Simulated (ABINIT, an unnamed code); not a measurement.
# A GW run on SiC (P6_3mc) in ABINIT, with inputs changed, part 2 of 2

Aim: change inputs of a GW run on SiC (P6_3mc) and see what moves.

ABINIT 10.8.3; PBE and many-body steps on it, plane waves. Known limits of the many-body steps: not at the basis limit; coarse k mesh.

So far. Step 2 (Screening, 3×3×2 mesh, 142 bands, screening to 141.5 eV): Local fields lower ε∞ by 9 %. On a Γ-centred mesh this coarse the value itself is usually too large, while a short band sum pulls it down. Step 3 (Base): The gap on the mesh goes from 3.01 eV to 3.63 eV, a correction of +0.62 eV.

### Step 4. No symmetry in the self-energy

Level of this step: G0W0 on PBE, plane waves, norm-conserving pseudopotentials (ABINIT).

run.abi reads:

```
acell 3*1.0 Angstrom
rprim 
  3.075694149693 -0.000000000023 0.000000000000
  -1.537847074826 2.663629267917 0.000000000000
  0.000000000000 0.000000000000 10.070646480000
ntypat 2
znucl 14 6
natom 8
typat 1 1 1 1 2 2 2 2
xred 
  0.666666666667 0.333333333333 0.937841980000
  0.333333333333 0.666666666667 0.437841980000
  0.000000000000 0.000000000000 0.687894380000
  0.000000000000 0.000000000000 0.187894380000
  0.666666666667 0.333333333333 0.749802590000
  0.333333333333 0.666666666667 0.249802590000
  0.000000000000 0.000000000000 0.500460050000
  0.000000000000 0.000000000000 0.000460050000
pp_dirpath "pseudos"
pseudos "Si.upf, C.upf"
ecut 37
ngkpt 3 3 2
nshiftk 1
shiftk 0 0 0
kptopt 1
chksymbreak 0
istwfk *1
occopt 1
irdwfk 1
optdriver 4
nband 142
gwcalctyp 0
ecutsigx 37
symsigma 0
nkptgw 2
kptgw 
  0.0000000000 0.0000000000 0.0000000000
  0.3333333333 0.0000000000 0.0000000000
bdgw 
  15 18
  15 18
ecuteps 5.2
irdscr 1
ppmodel 1
indata_prefix "in"
outdata_prefix "out"
tmpdata_prefix "tmp"
```

Run with:

```sh
$ OMP_NUM_THREADS=1 mpirun -n 4 abinit run.abi > log
```

The program printed:

```text
.Version 10.8.3 of ABINIT. v10.8.2 released Aug 2026.

 Symmetries : space group P6_3 m c (#186); Bravais hP (primitive hexag.)
[... echo of the input left out ...]
== DATASET  1 ==================================================================
-   mpi_nproc: 4, omp_nthreads: 1 (-1 if OMP is not activated)

--- !DatasetInfo
iteration_state: {dtset: 1, }
dimensions: {natom: 8, nkpt: 6, mband: 142, nsppol: 1, nspinor: 1, nspden: 1, mpw: 6030, }
cutoff_energies: {ecut:  37.0, pawecutdg:  -1.0, }
electrons: {nelect:   3.20000000E+01, charge:   0.00000000E+00, occopt:   1.00000000E+00, tsmear:   1.00000000E-02, }

 SIGMA: Calculation of the GW corrections

 Based on a program developped by R.W. Godby, V. Olevano, G. Onida, and L. Reining.
 Incorporated in ABINIT by V. Olevano, G.-M. Rignanese, and M. Torrent.
.Using double precision arithmetic ; gwpc =  8

[... cell and pseudopotentials left out ...]
--------------------------------------------------------------------------------

 ==== K-mesh for the wavefunctions ====
 Number of points in the irreducible wedge :     6
[... list of points left out ...]
 Together with 12 symmetry operations and time-reversal symmetry
 yields    18 points in the full Brillouin Zone.

 ==== Q-mesh for screening function ====
 Number of points in the irreducible wedge :     6
[... list of points left out ...]
 Together with 12 symmetry operations and time-reversal symmetry
 yields    18 points in the full Brillouin Zone.

 vcoul_init : cutoff-mode = AUXILIARY_FUNCTION
 q-points for optical limit:   1
     1)      0.000010    0.000020    0.000030
 setmesh: FFT mesh size selected  =    27x   27x  108
          total number of points  =        78732

 Number of electrons calculated from density =   32.0000; Expected =   32.0000
[...]
number of omega for Sigma on real axis              0
 max omega for Sigma on real axis  [eV]           0.00
 zcut for avoiding poles [eV]                     0.10

 EPSILON^-1 parameters (SCR file):
 dimension of the eps^-1 matrix on file            301
 dimension of the eps^-1 matrix used               301
 number of plane-waves for wavefunctions          5975
 number of bands                                   142
 number of q-points in IBZ                           6
 number of frequencies                               2
 number of real frequencies                          1
 number of imag frequencies                          1

 matrix elements of self-energy operator (all in [eV])

 Perturbative Calculation

--- !SelfEnergy_ee
iteration_state: {dtset: 1, }
kpoint     : [   0.000,    0.000,    0.000, ]
spin       : 1
KS_gap     :    5.111
QP_gap     :    5.919
Delta_QP_KS:    0.808
data: !SigmaeeData |
     Band     E0 <VxcDFT>   SigX SigC(E0)      Z dSigC/dE  Sig(E)    E-E0       E
       15   6.937 -15.028 -17.086   2.286   0.805  -0.242 -14.845   0.184   7.121
       16   6.937 -15.028 -17.086   2.287   0.805  -0.242 -14.844   0.184   7.122
       17  12.049 -12.102  -6.533  -4.354   0.816  -0.225 -11.110   0.992  13.041
[...]
--- !SelfEnergy_ee
iteration_state: {dtset: 1, }
kpoint     : [   0.333,    0.000,    0.000, ]
spin       : 1
KS_gap     :    3.856
QP_gap     :    4.595
Delta_QP_KS:    0.739
data: !SigmaeeData |
     Band     E0 <VxcDFT>   SigX SigC(E0)      Z dSigC/dE  Sig(E)    E-E0       E
[...]
17   9.949 -10.768  -5.967  -3.835   0.829  -0.206  -9.967   0.801  10.750
       18  10.185 -10.837  -6.112  -3.752   0.829  -0.206 -10.030   0.807  10.991

== END DATASET(S) ==============================================================
================================================================================

 -outvars: echo values of variables after computation  --------
           etotal      0.0000000000E+00
            nband         142
             nkpt           6
          spgroup         186
 [... the other variables as echoed above ...]

 Calculation completed.
```

Hardware: 4 MPI ranks of Arm Neoverse V1, shared host.

This step gave:

| Quantity | Value |
| --- | --- |
| G0W0 gap on the points computed | 3.628 eV |
| starting gap on the mesh | 3.011 eV |
| k of the valence top | 0, 0, 0 |
| k of the conduction bottom | 0.3333, 0, 0 |
| Z at the valence top | 0.805 |
| Z at the conduction bottom | 0.829 |
| least direct G0W0 gap on the computed points | 4.595 eV |

Against G0W0 in ABINIT (3×3×2 mesh, 142 bands, screening to 141.5 eV, Godby-Needs plasmon pole), the gap moves by +0.000 eV.

### Step 5. Contour deformation on a plasmon-pole file

run.abi: that of step 4 with these lines changed.

```diff
@@ -31,5 +31,5 @@
 nband 142
-gwcalctyp 0
+gwcalctyp 2
 ecutsigx 37
-symsigma 0
+symsigma 1
 nkptgw 2
@@ -43,3 +43,2 @@
 irdscr 1
-ppmodel 1
 indata_prefix "in"
```

The program printed:

```text
.Version 10.8.3 of ABINIT. v10.8.2 released Aug 2026.

 Symmetries : space group P6_3 m c (#186); Bravais hP (primitive hexag.)
================================================================================
 Values of the parameters that define the memory need of the present run
     intxc =       0    ionmov =       0      iscf =       7    lmnmax =       6
     lnmax =       6     mgfft =     108  mpssoang =       3    mqgrid =    5212
     natom =       8  nloc_mem =       1    nspden =       1   nspinor =       1
    nsppol =       1      nsym =      12    n1xccc =    2501    ntypat =       2
    occopt =       1   xclevel =       2
-    mband =         142        mffmem =           1         mkmem =           2
       mpw =        6030          nfft =      110592          nkpt =           6
================================================================================
  Rough estimation (10% accuracy) of disk space for files :
================================================================================

--------------------------------------------------------------------------------
------------- Echo of variables that govern the present computation ------------
--------------------------------------------------------------------------------
 -outvars: echo values of preprocessed input variables --------
            acell      1.8897261259E+00  1.8897261259E+00  1.8897261259E+00 Bohr

             bdgw          15      18      15      18
      chksymbreak           0
             ecut      3.70000000E+01 Hartree
          ecuteps      5.20000000E+00 Hartree
         ecutsigx      3.70000000E+01 Hartree
          ecutwfn      3.70000000E+01 Hartree
-          fftalg         312
        gwcalctyp           2
           irdscr           1
[...]
setmesh: FFT mesh size selected  =    27x   27x  108
          total number of points  =        78732

 Number of electrons calculated from density =   32.0000; Expected =   32.0000
 average of density, n =  0.057475
 r_s =    1.6075
 omega_plasma =   23.1257 [eV]

 === KS Band Gaps ===
  >>>> For spin  1
   Minimum direct gap =   3.8565 [eV], located at k-point      :   0.3333  0.0000  0.0000
   Fundamental gap    =   3.0114 [eV], Top of valence bands at :   0.0000  0.0000  0.0000
                                       Bottom of conduction at :   0.3333  0.0000  0.0000
 SIGMA fundamental parameters:
 CONTOUR DEFORMATION
 number of plane-waves for SigmaX                 5975
 number of plane-waves for SigmaC and W            301
 number of plane-waves for wavefunctions          5975
 number of bands                                   142
 number of independent spin polarizations            1
 number of spinorial components                      1
 number of k-points in IBZ                           6
 number of q-points in IBZ                           6
 number of symmetry operations                      12
 number of k-points in BZ                           18
 number of q-points in BZ                           18
 number of frequencies for dSigma/dE                 9
 frequency step for dSigma/dE [eV]                0.25
 number of omega for Sigma on real axis              0
 max omega for Sigma on real axis  [eV]           0.00
 zcut for avoiding poles [eV]                     0.10

 EPSILON^-1 parameters (SCR file):
 dimension of the eps^-1 matrix on file            301
 dimension of the eps^-1 matrix used               301
 number of plane-waves for wavefunctions          5975
 number of bands                                   142
 number of q-points in IBZ                           6
 number of frequencies                               2
 number of real frequencies                          1
 number of imag frequencies                          1

 matrix elements of self-energy operator (all in [eV])

 Perturbative Calculation

--- !ERROR
message: |
    Fatal error

--- !ERROR
message: |
    Fatal error

--- from the log ---
Fatal error
```

The job ended (4 MPI ranks).

The run stopped with an error.

The fault put into this input: contour deformation on a plasmon-pole file.

### Step 6. The runs together

| run | mesh | bands | screening cutoff (eV) | DFT gap (eV) | gap on the mesh (eV) | direct (eV) | ε∞ used |
| --- | --- | --- | --- | --- | --- | --- | --- |
| base | 3×3×2 | 142 | 141.5 | 3.011 | 3.628 | 4.596 | 9.49 |
| no symmetry in the self-energy | 3×3×2 | 142 | 141.5 | 3.011 | 3.628 | 4.595 | 9.49 |

### Step 7. Results

| Quantity | Value |
| --- | --- |
| base | 3.628 eV |
| no symmetry in the self-energy | 3.628 eV |
| known limits | not at the basis limit; coarse k mesh |

In words: No symmetry in the self-energy: no change against base (keys changed: symsigma). Bands and cutoff are finite, so the gap is not at the basis limit. The miss can reach some tenths of an eV and take either sign; the mesh is an error of its own. In the G0W0 runs levels were corrected at 2 k points alone, so a gap called «on the mesh» is the least over those, and an edge elsewhere would be missed. A denser mesh or path gives a starting gap of 2.23 eV: the GW mesh misses a band edge, so its gaps are not the fundamental one. The 3×3×2 mesh is coarse for this cell, which bears on the long-range parts of exchange and screening.

[Paths, hosts, dates, memory and timing lines, banners, echoed tables and standing remarks are left out of the program output.]

[Logs are printed without paths, hosts, clocks, repeated set-up lines and the standing remarks that a program may print on its own settings, such as how far it seeks lower states.]

[Runs of the session that timed out or met a known fault of the program may be left out.]

[Hosts, paths, dates, database ids (printed as entryN), source tags and the programs' standing remarks are cut or masked in the printed files.]

[G0W0 gaps are taken among the corrected bands and points alone; a level outside them can change the order at an edge.]

[Where the unnamed code stands beside ABINIT at settings called matched, ABINIT's density can come from a denser mesh and the files from another edition; pairs whose starting gaps differed by over 0.03 eV were left out, so agreement reads better than it is.]
